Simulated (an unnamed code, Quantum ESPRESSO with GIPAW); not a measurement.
# Shieldings and field gradients in SrZrO3, part 2 of 2

Wanted: NMR shieldings and quadrupolar couplings for each site of SrZrO3.

Quantum ESPRESSO with GIPAW; PBEsol.

So far. Step 3 (Shieldings): An axis of order three or more runs through Zr and O(2), so two principal values coincide and the skew is ±1. In this run the largest span is that of O(1) (site symmetry m2m), with principal values -269.7, -240.0 and 46.3 ppm.

**4. Quadrupolar couplings**

Level of this step: DFT, PBEsol, plane-wave PAW, default files, scalar-relativistic, field gradients (unnamed code).

17O, 91Zr and 87Sr have a quadrupole moment, which couples to the field gradient and broadens the lines. The gradient is a property of the ground-state density and needs no response; it is taken from a second code that counts the whole PAW charge. C_Q = eQV_zz/h, with Q = -0.02558 barn for 17O, -0.176 barn for 91Zr, 0.305 barn for 87Sr.

This step: DFT, PBEsol, plane-wave PAW, default files (PAW set soft_2), scalar-relativistic, field gradients (unnamed code), on the same atoms.

The input, input.yaml:

```yaml
crystal:
  lattice:
    - [5.78296588, 0.0, 0.0]
    - [0.0, 5.78296588, 0.0]
    - [0.0, 0.0, 4.18518549]
  atoms:
    - { symbol: Zr, position: [0.0, 0.0, 0.5] }
    - { symbol: Zr, position: [0.5, 0.5, 0.5] }
    - { symbol: Sr, position: [0.5, 0.0, 0.0] }
    - { symbol: Sr, position: [0.0, 0.5, 0.0] }
    - { symbol: O, position: [0.6942880286, 0.1942880286, 0.5] }
    - { symbol: O, position: [0.3057119714, 0.8057119714, 0.5] }
    - { symbol: O, position: [0.1942880286, 0.3057119714, 0.5] }
    - { symbol: O, position: [0.8057119714, 0.6942880286, 0.5] }
    - { symbol: O, position: [0.0, 0.0, 0.0] }
    - { symbol: O, position: [0.5, 0.5, 0.0] }
kpoints:
  mp_grid: { grid: [4, 4, 6] }
scf:
  occupations: { method: fixed }
hamiltonian:
  xc: pbesol
output:
  forces: false
  stress: false
  efg: { quadrupole_moments_barn: { Zr: -0.176, Sr: 0.305, O: -0.02558 } }
  write_density: true
  write_potential: true
  elf: true
  volumetric_format: npy
```

Run with:

```
dft run input.yaml --threads 4 --pin off --max-ram 8192MiB --backend cpu --events-out ev --progress --plain --runs-dir out
```

Output:

```text
[... set-up, SCF cycles and energies left out ...]
--- PAW observables at the nuclei: V_zz in 10²¹ V/m², potentials from the cell's mean, atoms counted from 1 ---
  atom   1  Zr V_zz =    +0.138241   η = 0.0000   by run symmetry: allowed   C_q = -0.5883 MHz
  atom   2  Zr V_zz =    +0.138241   η = 0.0000   by run symmetry: allowed   C_q = -0.5883 MHz
  atom   3  Sr V_zz =    +8.229848   η = 0.5430   by run symmetry: allowed   C_q = +60.6940 MHz
  atom   4  Sr V_zz =    +8.229848   η = 0.5430   by run symmetry: allowed   C_q = +60.6940 MHz
  atom   5  O  V_zz =    -1.097223   η = 0.9133   by run symmetry: allowed   C_q = +0.6787 MHz
  atom   6  O  V_zz =    -1.097223   η = 0.9133   by run symmetry: allowed   C_q = +0.6787 MHz
  atom   7  O  V_zz =    -1.097223   η = 0.9133   by run symmetry: allowed   C_q = +0.6787 MHz
  atom   8  O  V_zz =    -1.097223   η = 0.9133   by run symmetry: allowed   C_q = +0.6787 MHz
  atom   9  O  V_zz =    -1.987815   η = 0.0000   by run symmetry: allowed   C_q = +1.2295 MHz
  atom  10  O  V_zz =    -1.987815   η = 0.0000   by run symmetry: allowed   C_q = +1.2295 MHz
--- Band table (eV; the first three rows and the last of 24) ---
  k-point 0: bands = ["-37.8828", "-37.8742", "-23.6938", "-23.6723", "-16.3385", "-16.3385", "-16.1127", "-16.0963", "-16.0731", "-16.0731", "-7.4684", "-7.2464", "-7.1023", "-7.0439", "-6.6587", "-6.6587", "-5.8168", "-5.8168", "-5.6826", "-5.6312", "-5.0512", "-5.0512", "4.9765", "5.2450", "5.5168", "6.5098", "6.5098", "7.1977", "7.1977", "7.2721", "7.5996", "7.5996", "8.1179", "8.1215", "8.1800", "8.1800", "8.3132", "8.6488", "8.7562", "8.7562", "12.1570", "12.1570", "12.7089", "13.6553", "13.9974", "14.5483", "14.5483", "14.8806", "15.4840", "15.8736"]
  k-point 1: bands = ["-37.8819", "-37.8735", "-23.6915", "-23.6699", "-16.3358", "-16.3358", "-16.1788", "-16.1634", "-16.0712", "-16.0712", "-7.5369", "-7.1518", "-6.9888", "-6.9600", "-6.5719", "-6.5719", "-5.8160", "-5.8160", "-5.5411", "-5.4728", "-5.1786", "-5.1786", "5.1426", "5.2521", "5.5312", "6.2098", "6.2098", "6.8657", "7.2074", "7.2074", "7.2997", "7.8506", "7.8506", "7.9035", "7.9172", "8.0377", "8.0377", "8.4379", "8.7148", "8.7148", "12.7435", "12.7435", "12.7766", "14.0965", "14.2602", "14.7873", "14.7873", "14.9560", "15.7401", "15.8318"]
  k-point 2: bands = ["-37.8803", "-37.8718", "-23.6868", "-23.6650", "-16.3303", "-16.3303", "-16.3049", "-16.2915", "-16.0673", "-16.0673", "-7.7793", "-7.3370", "-6.4549", "-6.4417", "-6.3264", "-6.3264", "-5.8208", "-5.8208", "-5.4973", "-5.4973", "-5.3909", "-5.1352", "5.2667", "5.4987", "5.5269", "5.7828", "5.8773", "5.8773", "5.9241", "7.0639", "7.0639", "7.1103", "7.5073", "7.5073", "7.5516", "8.5947", "8.5947", "8.6182", "8.6921", "8.6921", "12.9279", "13.9239", "13.9239", "14.6559", "14.8004", "15.0692", "15.2676", "15.2676", "15.5663", "16.2801"]
  k-point 23: bands = ["-37.8752", "-37.8752", "-23.6725", "-23.6725", "-16.3651", "-16.3651", "-16.3430", "-16.3430", "-16.0572", "-16.0572", "-7.1078", "-7.1078", "-6.8912", "-6.8912", "-6.6589", "-6.6589", "-5.6988", "-5.6988", "-5.2999", "-5.2999", "-4.8168", "-4.8168", "4.9666", "4.9666", "5.1458", "5.1458", "5.2193", "5.2193", "6.5793", "6.5793", "7.0611", "7.0611", "7.6643", "7.6643", "7.7850", "7.7850", "8.2364", "8.2364", "8.7396", "8.7396", "14.3325", "14.3325", "14.7057", "14.7057", "15.4195", "15.4195", "16.0313", "16.0313", "16.6055", "16.6055"]

[the lines on potentials at the nuclei are left out]
```

It took 2.5 s on 4 threads of Intel Xeon Platinum 8488C (Sapphire Rapids), shared host; peak memory 0.7 GiB; 8.4 s of CPU time.

The same from gipaw.x, job efg, which warns that it leaves out the neighbours' augmentation charge. V_zz in 10²¹ V/m²:

```csv
site,unnamed code,gipaw.x,"η_Q, first","η_Q, second"
Zr,0.138,0.114,0.00,0.00
Sr,8.230,7.996,0.54,0.54
O(1),-1.097,-1.890,0.91,0.49
O(2),-1.988,-2.878,0.00,0.00
```

Among gradients over 0.05 the ratio is farthest from one on O(1), by 72 %; the first column is used below.

Among nuclei of half-integer spin the second-order effect is largest for 87Sr on Sr (spin 9/2, C_Q 60.69 MHz): at 9.4 T it moves the centre of gravity of the MAS line by -18560 ppm from δ_iso, and by a quarter of that at twice the field, by δ_Q = −(3/40)(C_Q/ν0)²(1 + η²/3)[I(I+1) − 3/4]/[I²(2I−1)²] × 10⁶ ppm with ν0 = 17.4 MHz. A line so broad is out of reach of MAS and is recorded static.

**5. Sites, surroundings and shifts**

Covalently bonded atoms count as neighbours within 1.18 times the sum of their radii. Otherwise a cation's neighbours lie within 1.2 times its shortest bond (1.3 for large cations, each anion's radius taken off where they differ), and an anion's are the cations that count it.

```
site  atom no.  atoms in cell     surroundings     bonds (Å)  σ_iso (ppm)  C_Q (MHz)   η_Q
  Zr         1              2             ZrO6         2.094         1467      -0.59  0.00
  Sr         3              2            SrO12  2.63 to 3.26         2912       60.7  0.54
O(1)         5              4  bound to Zr2Sr4  2.09 to 3.26       -154.5       0.68  0.91
O(2)         9              2  bound to Zr2Sr4  2.09 to 2.89       -139.0       1.23  0.00
```

The 2 O sites spread over 15.4 ppm in shielding, from O(1) (least shielded) to O(2).

Simulated spectrum: 17O static powder, 11.7 T (67.6 MHz), central transition to second order, lines broadened by 6.6 ppm; the axis counts ppm from the isotropic position of O(2), as −Δσ; rigid lattice, with dipolar and J couplings and satellite transitions left out.

offset (ppm), intensity and a bar:
```
      172       0.00 
      160       0.00 
      147       0.00 
      134       0.09 ###
      122       0.31 #########
      110       0.45 #############
      102       1.00 ##############################
       97       0.79 ########################
       85       0.51 ###############
       72       0.41 ############
       59       0.35 ###########
       48       0.32 #########
       35       0.29 #########
       22       0.27 ########
        9       0.25 ########
       -2       0.24 #######
      -15       0.23 #######
      -28       0.22 #######
      -40       0.21 ######
      -53       0.20 ######
      -65       0.20 ######
      -77       0.19 ######
      -90       0.18 ######
     -103       0.18 #####
     -115       0.18 #####
     -127       0.17 #####
     -140       0.17 #####
     -153       0.16 #####
     -165       0.16 #####
     -177       0.16 #####
     -190       0.06 ##
     -202       0.01 
     -215       0.00 
     -227       0.00 
     -239       0.00
```

Most prominent maxima (ppm: height): 102: 1.00.

Simulated spectrum: 91Zr static powder, 20 T (79.5 MHz), central transition to second order, lines broadened by 3 ppm; the axis counts ppm from the isotropic position of Zr, as −Δσ; rigid lattice, with dipolar and J couplings and satellite transitions left out.

offset (ppm), intensity and a bar:
```
     17.1       0.00 
     16.1       0.00 
     15.2       0.00 
     14.2       0.00 
     13.3       0.00 
     12.3       0.00 
     11.4       0.01 
     10.5       0.01 
      9.5       0.01 
      8.5       0.01 
      7.6       0.02 
      6.7       0.03 #
      5.7       0.07 ##
      4.7       0.14 ####
      3.9       0.21 ######
      2.9       0.28 ########
      1.9       0.36 ###########
      1.0       0.50 ###############
      0.1       0.73 ######################
     -0.9       0.97 #############################
     -1.3       1.00 ##############################
     -1.8       0.94 ############################
     -2.8       0.58 #################
     -3.7       0.24 #######
     -4.7       0.08 ##
     -5.6       0.04 #
     -6.6       0.02 #
     -7.5       0.02 
     -8.4       0.01 
     -9.4       0.01 
    -10.3       0.01 
    -11.2       0.01 
    -12.2       0.01 
    -13.2       0.00 
    -14.1       0.00
```

Most prominent maxima (ppm: height): -1.3: 1.00.

**6. Summary of results**

| Item | Value |
| --- | --- |
| 17O shielding without shape term | -154.5, -139.0 ppm |
| 17O size of C_Q | 0.68, 1.23 MHz |
| 91Zr shielding without shape term | 1467 ppm |
| 91Zr size of C_Q | 0.59 MHz |
| 87Sr shielding without shape term | 2912 ppm |
| 87Sr size of C_Q | 60.69 MHz |

17O has 2 sites, in the ratio 2:1: O(1) (bound to Zr2Sr4) at a shielding of -154.5 and O(2) (bound to Zr2Sr4) at a shielding of -139.0 ppm, shape term left out. A shift needs a reference, δ = σ_ref − σ, fixed on measured compounds; for 17O of this kind at this level too few were at hand, or they scattered too widely about a line, so none is given. No sound run at another cutoff or mesh is at hand, so convergence rests on the f-sum rule and on experience with these files. The scalar-relativistic files are used with non-relativistic response operators, which weighs most on the heavy atoms' own shieldings. In PBE checks against another PAW code, field gradients made this way came out 2 to 6 % larger on O (three silicas and corundum) and 10 % smaller on Al (corundum alone). This build of gipaw.x prints that it is not audited and that its numbers are no references by themselves. It also reports spline_ps as false although the input sets it; why was not traced. Without spin-orbit coupling, gradients at and beside the heavy atoms are unsure.

[Banner, clock, file and message-heading lines were taken out of the pw.x and gipaw.x logs.]

[Logs are printed without paths, hosts, clocks, repeated set-up lines and the standing remarks that a program may print on its own settings, such as how far it seeks lower states.]

[Hosts, paths, dates, database ids (printed as entryN), source tags and the programs' standing remarks are cut or masked in the printed files.]

[Where no reference line passes its bar on scatter, no shift is given, so a measured shift of this compound may stand uncompared.]

[This study's Quantum ESPRESSO runs used a patched development version (8.0dev).]
